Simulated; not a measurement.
**KCaF3 (Pm-3m): Grüneisen parameters**

Does KCaF3 (Pm-3m) expand much on heating, by its phonons?

Calculated with an electronic-structure code; DFT PBEsol, scalar-relativistic, plane waves, PAW; PAW set soft_1.

Most raw output is cut from this account.

### Step 1. Starting point

Symmetry: Pm-3m, No. 221, cubic system. The conventional cell has a = 4.407 Å, b = 4.407 Å, c = 4.407 Å, α = 90.00°, β = 90.00°, γ = 90.00°. Nearest to K lie 12 F at 3.12 Å. Nearest to Ca lie 6 F at 2.20 Å. F has 2 Ca at 2.20 Å and 4 K at 3.12 Å nearest. Farther neighbours and most contacts between anions are not listed.

### Step 2. Phonons on a q mesh

The cell comes from relaxations at this level that are not shown. Stability and thermal properties need the whole zone. Linear response on a 4×4×4 q mesh gives force constants as far as a supercell of that size would, and the tensors from the zone-centre run are typed in so that the long-range dipole term is interpolated apart.

input.yaml

```yaml
crystal:
  lattice:
    - [4.4069609864, 0.0, 0.0]
    - [0.0, 4.4069609864, 0.0]
    - [0.0, 0.0, 4.4069609864]
  atoms:
    - { symbol: K, position: [0.5, 0.5, 0.5] }
    - { symbol: Ca, position: [0.0, 0.0, 0.0] }
    - { symbol: F, position: [0.0, 0.5, 0.0] }
    - { symbol: F, position: [0.0, 0.0, 0.5] }
    - { symbol: F, position: [0.5, 0.0, 0.0] }
kpoints:
  mp_grid: { grid: [8, 8, 8] }
hamiltonian:
  xc: pbesol
  pseudopotentials: { kind: paw, paw: { folder: soft_1 }, xc_functional: pbe }
scf:
  occupations: { method: fixed }
output:
  eigenvalues: true
phonons:
  method: dfpt
  qmesh: [4, 4, 4]
  temperatures: { t_max: 1000, t_step: 50 }
  qpath:
    path:
      - [[0.0, 0.0, 0.0], [0.0, 0.5, 0.0], [0.5, 0.5, 0.0], [0.0, 0.0, 0.0], [0.5, 0.5, 0.5], [0.0, 0.5, 0.0]]
      - [[0.5, 0.5, 0.5], [0.5, 0.5, 0.0]]
    npoints: 10
  non_analytic_term:
    high_frequency_dielectric_tensor: [[2.0829, 0.0, 0.0], [0.0, 2.0829, 0.0], [0.0, 0.0, 2.0829]]
    born_effective_charges:
      - { species: K, tensor: [[1.1857, 0.0, 0.0], [0.0, 1.1857, 0.0], [0.0, 0.0, 1.1857]] }
      - { species: Ca, tensor: [[2.3294, 0.0, 0.0], [0.0, 2.3294, 0.0], [0.0, 0.0, 2.3294]] }
      - { species: F, tensor: [[-0.9114, 0.0, 0.0], [0.0, -1.6924, 0.0], [0.0, 0.0, -0.9114]] }
      - { species: F, tensor: [[-0.9114, 0.0, 0.0], [0.0, -0.9114, 0.0], [0.0, 0.0, -1.6924]] }
      - { species: F, tensor: [[-1.6924, 0.0, 0.0], [0.0, -0.9114, 0.0], [0.0, 0.0, -0.9114]] }
    source: "zone-centre run at this cell"
```

Launch:

```sh
$ dft run input.yaml --threads 4 --pin off --max-ram 10240MiB --backend cpu --events-out ev --progress --plain --runs-dir out
```

Wall time 12 min (4 threads of Arm Neoverse V1, shared host); peak memory 2.5 GiB; 47 min of CPU time.

Numbers from this step:

```
gap on the k-mesh                                       : 6.257 eV
volume per atom                                         : 17.12 Å³
sum-rule residual before enforcement                    : 8.75e-4 eV/Å²
lowest frequency on the path                            : -97.05 cm⁻¹
point group                                             : m-3m
highest frequency on the path or at a solved wavevector : 511.1 cm⁻¹
highest optical mode at the zone centre (no LO-TO term) : 421.5 cm⁻¹
lowest optical zone-centre mode                         : -49.39 cm⁻¹
lowest mode on the q mesh (acoustic modes at Γ apart)   : -97.05 cm⁻¹
```

Frequencies (cm⁻¹) solved at each irreducible wavevector; negative means imaginary. Frequencies by wavevector, by row:

```
q in reciprocal lattice units  star  mode 1  mode 2  mode 3  mode 4  mode 13  mode 14  mode 15
                        0 0 0     1   -49.4   -49.4   -49.4       0    421.5    421.5    421.5
                     0 0 0.25     6   -42.8   -42.8    29.6    29.6    421.2    421.2    490.2
                     0 0 -0.5     3   -32.8   -32.8    27.2    27.2      421      421    448.7
                  0 0.25 0.25    12   -58.5   -32.2   -31.6    49.1    409.1      421    493.9
                  0 0.25 -0.5    12   -69.1   -33.6      -7    15.1    398.5    420.8    473.3
                  0 -0.5 -0.5     3   -95.8   -52.3   -52.3    35.2    383.6    420.5      470
               0.25 0.25 0.25     8   -55.4   -52.4   -52.4    24.9    408.8    408.8    499.1
               0.25 0.25 -0.5    12   -72.5   -63.9   -40.9   -29.9    394.5    408.5    487.5
               0.25 -0.5 -0.5     6   -96.4   -68.7   -68.7    -7.2    383.4    402.4    485.5
               -0.5 -0.5 -0.5     1     -97     -97     -97   -30.2    383.3    383.3    486.2
```

Symmetry leaves 10 wavevectors to solve. The lowest mode among them, the acoustic zeros apart, lies at q = (-0.5, -0.5, -0.5) and is imaginary, 97.0i cm⁻¹, so the energy falls along it.

### Step 3. Relaxing at another volume, volume ratio 0.97

The volume is scaled by 0.97 and held; symmetry leaves nothing to relax, so this is a single point. The modes can then be followed against volume.

input.yaml, the sections that differ from step 2:

```yaml
crystal:
  lattice:
    - [4.3624431853, 0.0, 0.0]
    - [0.0, 4.3624431853, 0.0]
    - [0.0, 0.0, 4.3624431853]
  atoms:
    - { symbol: K, position: [0.5, 0.5, 0.5] }
    - { symbol: Ca, position: [0.0, 0.0, 0.0] }
    - { symbol: F, position: [0.0, 0.5, 0.0] }
    - { symbol: F, position: [0.0, 0.0, 0.5] }
    - { symbol: F, position: [0.5, 0.0, 0.0] }
output:
  forces: true
  stress: true
  eigenvalues: true
  write_density: true
  write_potential: true
  elf: true
  volumetric_format: npy
# kpoints, hamiltonian, scf: as in step 2
# phonons: removed
```

Run time: 1.9 s. Hardware: 4 threads; peak memory 0.39 GiB; 7 s of CPU time.

Numbers from this step:

```
pressure           : 1.714 GPa
gap on the k-mesh  : 6.395 eV
volume per atom    : 16.60 Å³
direct gap on mesh : 6.521 eV
```

Valence density in the ac plane at fractional y = 0.000, with atoms of Ca and F within 0.2 Å of it. It is the smooth field of the valence electrons, not physical close to the nuclei.

Ten even steps from '_' (0 e/Å³) to '@' (13 e/Å³), each cell a mean:
```
==--..____..++##--______::--
::..________..::..________::
____________________________
____________________________
..__________________________
++::____________________..--
@@++..__________________::##
##--____________________..++
::..______________________..
____________________________
____________________________
....__________..__________..
--::..____..--++::______..--
++--..____::##@@++..____::==
```
Columns run along a (4.4 Å), rows up along c (4.4 Å). Atoms in or near the plane, at fractional coordinates: Ca at (0.00, 0.00), F at (0.00, 0.50), F at (0.50, 0.00).

Electrostatic potential energy in the ac plane at fractional y = 0.000, with atoms of Ca and F within 0.2 Å of it. With pseudopotentials it is smooth inside the atoms' cores, unlike the true potential.

Values in eV, 14 rows by 14 columns, each cell a mean:
```
-52 -47 -21  -2   5 -13 -33 -39 -28  -3   3  -7 -32 -50
-37 -27  -9   2   6   2 -12 -18  -8   6   5  -1 -16 -32
 -9  -5   1   5   8   9   9   8   9   8   7   4  -1  -7
  2   4   6   7   8   9   9   9   9   9   8   7   5   3
 -7   0   8   9   9   9   9   9   9   9   9   8   6  -3
-34 -24   2   9   9   9   9   9   9   9   9   9  -8 -28
-42 -34  -5   9   9   9   9   9   9   9   9   8 -18 -39
-39 -28  -1   9   9   9   9   9   9   9   9   9 -12 -33
-19  -8   7   9   9   9   9   9   9   9   9   9   2 -13
  4   5   7   8   9   9   9   9   9   9   8   8   6   5
 -3  -1   3   6   8   9   9   9   9   9   7   5   2  -2
-25 -17  -5   3   7   7  -1  -5   2   8   6   1  -9 -21
-50 -42 -17  -1   5  -8 -28 -34 -24   0   4  -5 -27 -47
-52 -50 -25  -3   4 -19 -39 -42 -34  -7   2  -9 -37 -52
```
Columns run along a (4.4 Å; values clipped at the 3rd and 97th percentile), rows up along c (4.4 Å). Atoms in or near the plane, at fractional coordinates: Ca at (0.00, 0.00), F at (0.00, 0.50), F at (0.50, 0.00).

ELF in the ac plane at fractional y = 0.000, with atoms of Ca and F within 0.2 Å of it. It is the smooth field of the valence electrons, not physical close to the nuclei.

Ten even steps from '0' (0.00) to '9' (0.83), each cell a mean:
```
99824987982499
99613899961289
54101578730024
22100134300012
87520000000368
89851000003799
68962000004897
89962000003798
99740000001589
43200022100134
32000466520012
98402799851168
99823998972499
99934986882599
```
Columns run along a (4.4 Å), rows up along c (4.4 Å). Atoms in or near the plane, at fractional coordinates: Ca at (0.00, 0.00), F at (0.00, 0.50), F at (0.50, 0.00).

### Step 4. Phonons at the other volume, volume ratio 0.97

The phonons are repeated at this volume on the same k and q meshes.

input.yaml, the sections that differ from step 3:

```yaml
output:
  eigenvalues: true
phonons:
  method: dfpt
  dielectric: true
  rigid_motions: translations
  qmesh: [4, 4, 4]
  temperatures: { t_max: 1000, t_step: 50 }
  qpath:
    path:
      - [[0.0, 0.0, 0.0], [0.0, 0.5, 0.0], [0.5, 0.5, 0.0], [0.0, 0.0, 0.0], [0.5, 0.5, 0.5], [0.0, 0.5, 0.0]]
      - [[0.5, 0.5, 0.5], [0.5, 0.5, 0.0]]
    npoints: 10
# crystal, kpoints, hamiltonian, scf: as in step 3
```

It took 13 min on 4 threads; peak memory 2.5 GiB.

Numbers from this step:

```
sum-rule residual before enforcement                    : 9.79e-4 eV/Å²
miss of the charge sum rule                             : 1.74e-5 e
lowest frequency on the path                            : -106.1 cm⁻¹
highest frequency on the path or at a solved wavevector : 538.5 cm⁻¹
highest optical mode at the zone centre (no LO-TO term) : 452.8 cm⁻¹
lowest optical zone-centre mode                         : -41.3 cm⁻¹
mean high-frequency dielectric constant                 : 2.104
largest Born charge (third of the trace)                : 2.339 e
top of the zone-centre spectrum with the field          : 538.5 cm⁻¹
lowest mode on the q mesh (acoustic modes at Γ apart)   : -106.1 cm⁻¹
```

Frequencies (cm⁻¹) solved at each irreducible wavevector; negative means imaginary. Frequencies by wavevector, by row:

| q in reciprocal lattice units | star | mode 1 | mode 2 | mode 3 | mode 4 | mode 13 | mode 14 | mode 15 |
| --- | --- | --- | --- | --- | --- | --- | --- | --- |
| 0 0 0 | 1 | -41.3 | -41.3 | -41.3 | 0 | 452.8 | 452.8 | 452.8 |
| 0 0 0.25 | 6 | -33.7 | -33.7 | 25.1 | 25.1 | 452.5 | 452.5 | 516.3 |
| 0 0 -0.5 | 3 | -20.4 | -20.4 | 21.8 | 21.8 | 452.3 | 452.3 | 473.1 |
| 0 0.25 0.25 | 12 | -62.8 | -37.6 | -19 | 50.1 | 438.8 | 452.3 | 520.2 |
| 0 0.25 -0.5 | 12 | -78 | -29.4 | 19.1 | 24.9 | 426.8 | 452.1 | 498.9 |
| 0 -0.5 -0.5 | 3 | -104.9 | -48.8 | -48.8 | 44.4 | 410.7 | 451.8 | 494.2 |
| 0.25 0.25 0.25 | 8 | -67.8 | -55.1 | -55.1 | 25.6 | 438.5 | 438.5 | 525.5 |
| 0.25 0.25 -0.5 | 12 | -83 | -71.1 | -53.3 | 2.9 | 422.5 | 438.2 | 513.3 |
| 0.25 -0.5 -0.5 | 6 | -105.5 | -77.3 | -77.3 | 24.6 | 410.6 | 431.2 | 510.3 |
| -0.5 -0.5 -0.5 | 1 | -106.1 | -106.1 | -106.1 | 11 | 410.5 | 410.5 | 510.2 |

The highest optical mode at the zone centre (no LO-TO term) is 452.8 cm⁻¹, +31.3 cm⁻¹ against the base run.

### Step 5. Relaxing at another volume, volume ratio 1.03

The volume is scaled by 1.03 and held; symmetry leaves nothing to relax, so this is a single point. The modes can then be followed against volume.

input.yaml, the sections that differ from step 4:

```yaml
crystal:
  lattice:
    - [4.4505971014, 0.0, 0.0]
    - [0.0, 4.4505971014, 0.0]
    - [0.0, 0.0, 4.4505971014]
  atoms:
    - { symbol: K, position: [0.5, 0.5, 0.5] }
    - { symbol: Ca, position: [0.0, 0.0, 0.0] }
    - { symbol: F, position: [0.0, 0.5, 0.0] }
    - { symbol: F, position: [0.0, 0.0, 0.5] }
    - { symbol: F, position: [0.5, 0.0, 0.0] }
output:
  forces: true
  stress: true
  eigenvalues: true
# kpoints, hamiltonian, scf: as in step 4
# phonons: removed
```

Run time: 1.6 s. Hardware: 4 threads; peak memory 0.39 GiB; 5.7 s of CPU time.

Numbers from this step:

- pressure: -1.452 GPa
- gap on the k-mesh: 6.127 eV
- volume per atom: 17.63 Å³
- direct gap on mesh: 6.292 eV

At this level the gap is 6.13 eV on the k-mesh of the self-consistent run, which can miss the band edges.

### Step 6. Phonons at the other volume, volume ratio 1.03

input.yaml, as its differences from that of step 5:

```diff
@@ -19,4 +19,13 @@
 output:
-  forces: true
-  stress: true
   eigenvalues: true
+phonons:
+  method: dfpt
+  dielectric: true
+  rigid_motions: translations
+  qmesh: [4, 4, 4]
+  temperatures: { t_max: 1000, t_step: 50 }
+  qpath:
+    path:
+      - [[0.0, 0.0, 0.0], [0.0, 0.5, 0.0], [0.5, 0.5, 0.0], [0.0, 0.0, 0.0], [0.5, 0.5, 0.5], [0.0, 0.5, 0.0]]
+      - [[0.5, 0.5, 0.5], [0.5, 0.5, 0.0]]
+    npoints: 10
```

Elapsed: 13 min, on 4 threads; peak memory 2.6 GiB.

This step gave:

```
sum-rule residual before enforcement                    : 5.76e-4 eV/Å²
miss of the charge sum rule                             : 4.00e-5 e
lowest frequency on the path                            : -88.29 cm⁻¹
highest frequency on the path or at a solved wavevector : 485.4 cm⁻¹
highest optical mode at the zone centre (no LO-TO term) : 391.5 cm⁻¹
lowest optical zone-centre mode                         : -55.73 cm⁻¹
mean high-frequency dielectric constant                 : 2.063
largest Born charge (third of the trace)                : 2.321 e
top of the zone-centre spectrum with the field          : 485.4 cm⁻¹
lowest mode on the q mesh (acoustic modes at Γ apart)   : -88.29 cm⁻¹
```

Frequencies (cm⁻¹) solved at each irreducible wavevector; negative means imaginary. Frequencies by wavevector, by row:

```csv
q in reciprocal lattice units,star,mode 1,mode 2,mode 3,mode 4,mode 13,mode 14,mode 15
0 0 0,1,-55.7,-55.7,-55.7,0,391.5,391.5,391.5
0 0 0.25,6,-49.6,-49.6,32.1,32.1,391.3,391.3,465.9
0 0 -0.5,3,-40.8,-40.8,30.9,30.9,391,391,425.8
0 0.25 0.25,12,-59.2,-40.5,-12.8,47,380.6,391,469.3
0 0.25 -0.5,12,-62.6,-33,-25.3,4.2,371.4,390.8,449.4
0 -0.5 -0.5,3,-87,-55.5,-55.5,24.7,357.6,390.5,447.3
0.25 0.25 0.25,8,-53.7,-53.7,-41.5,30.2,380.4,380.4,474.3
0.25 0.25 -0.5,12,-61.9,-58.8,-40.6,-26.7,367.8,380.1,463.3
0.25 -0.5 -0.5,6,-87.7,-62.4,-62.4,-22.7,357.5,374.8,462.2
-0.5 -0.5 -0.5,1,-88.3,-88.3,-88.3,-42.3,357.4,357.4,463.9
```

The highest optical mode at the zone centre (no LO-TO term) is 391.5 cm⁻¹, -30.0 cm⁻¹ against the base run.

### Step 7. Grüneisen parameters

The Grüneisen parameter of a mode is minus the logarithmic change of its frequency with volume, −d ln ω / d ln V; weighted by heat capacity it gives the expansion.

Numbers from this step:

```yaml
bulk_modulus: 52.8 GPa
```

The phonon branches at the labelled points (cm⁻¹):

```csv
point,branch 1,branch 2,branch 3,branch 4,branch 12,branch 13,branch 14,branch 15
Γ,-49,-49,0,0,219,422,422,511
halfway,-43,-43,30,30,270,421,421,490
X,-33,-33,27,27,348,421,421,449
halfway,-69,-34,-7,15,334,398,421,473
M,-96,-52,-52,35,319,384,420,470
halfway,-58,-32,-32,49,266,409,421,494
Γ,-49,-49,0,0,219,422,422,511
halfway,-55,-52,-52,25,262,409,409,499
R,-97,-97,-97,-30,303,383,383,486
halfway,-72,-64,-41,-30,323,394,408,488
X,-33,-33,27,27,348,421,421,449
jump to R,-97,-97,-97,-30,303,383,383,486
halfway,-96,-69,-69,-7,312,383,402,486
M,-96,-52,-52,35,319,384,420,470
```

The same for volume x 0.97:

```csv
point,branch 1,branch 2,branch 3,branch 4,branch 12,branch 13,branch 14,branch 15
Γ,-41,-41,0,0,217,453,453,538
X,-20,-20,22,22,358,452,452,473
M,-105,-49,-49,44,331,411,452,494
Γ,-41,-41,0,0,217,453,453,538
R,-106,-106,-106,11,316,410,410,510
X,-20,-20,22,22,358,452,452,473
R,-106,-106,-106,11,316,410,410,510
M,-105,-49,-49,44,331,411,452,494
```

The same for volume x 1.03:

```csv
point,branch 1,branch 2,branch 3,branch 4,branch 12,branch 13,branch 14,branch 15
Γ,-56,-56,0,0,221,392,392,485
X,-41,-41,31,31,340,391,391,426
M,-87,-56,-56,25,309,358,390,447
Γ,-56,-56,0,0,221,392,392,485
R,-88,-88,-88,-42,290,357,357,464
X,-41,-41,31,31,340,391,391,426
R,-88,-88,-88,-42,290,357,357,464
M,-87,-56,-56,25,309,358,390,447
```

### Step 8. Summary of results

```yaml
bulk_modulus: 52.8 GPa
gap_deformation_potential: -4.47 eV
```

No expansion is given, because modes are imaginary at one volume or more. Without the field, the highest optical mode at Γ goes from 453 to 392 cm⁻¹ as the cell grows, a Grüneisen parameter of 2.42. Branches are matched by rank, so values near crossings are rough. The PAW files were made for PBE and serve the other functionals too.

[Logs are printed without paths, hosts, clocks, repeated set-up lines and the standing remarks that a program may print on its own settings, such as how far it seeks lower states.]

[Hosts, paths, dates, database ids (printed as entryN), source tags and the programs' standing remarks are cut or masked in the printed files.]
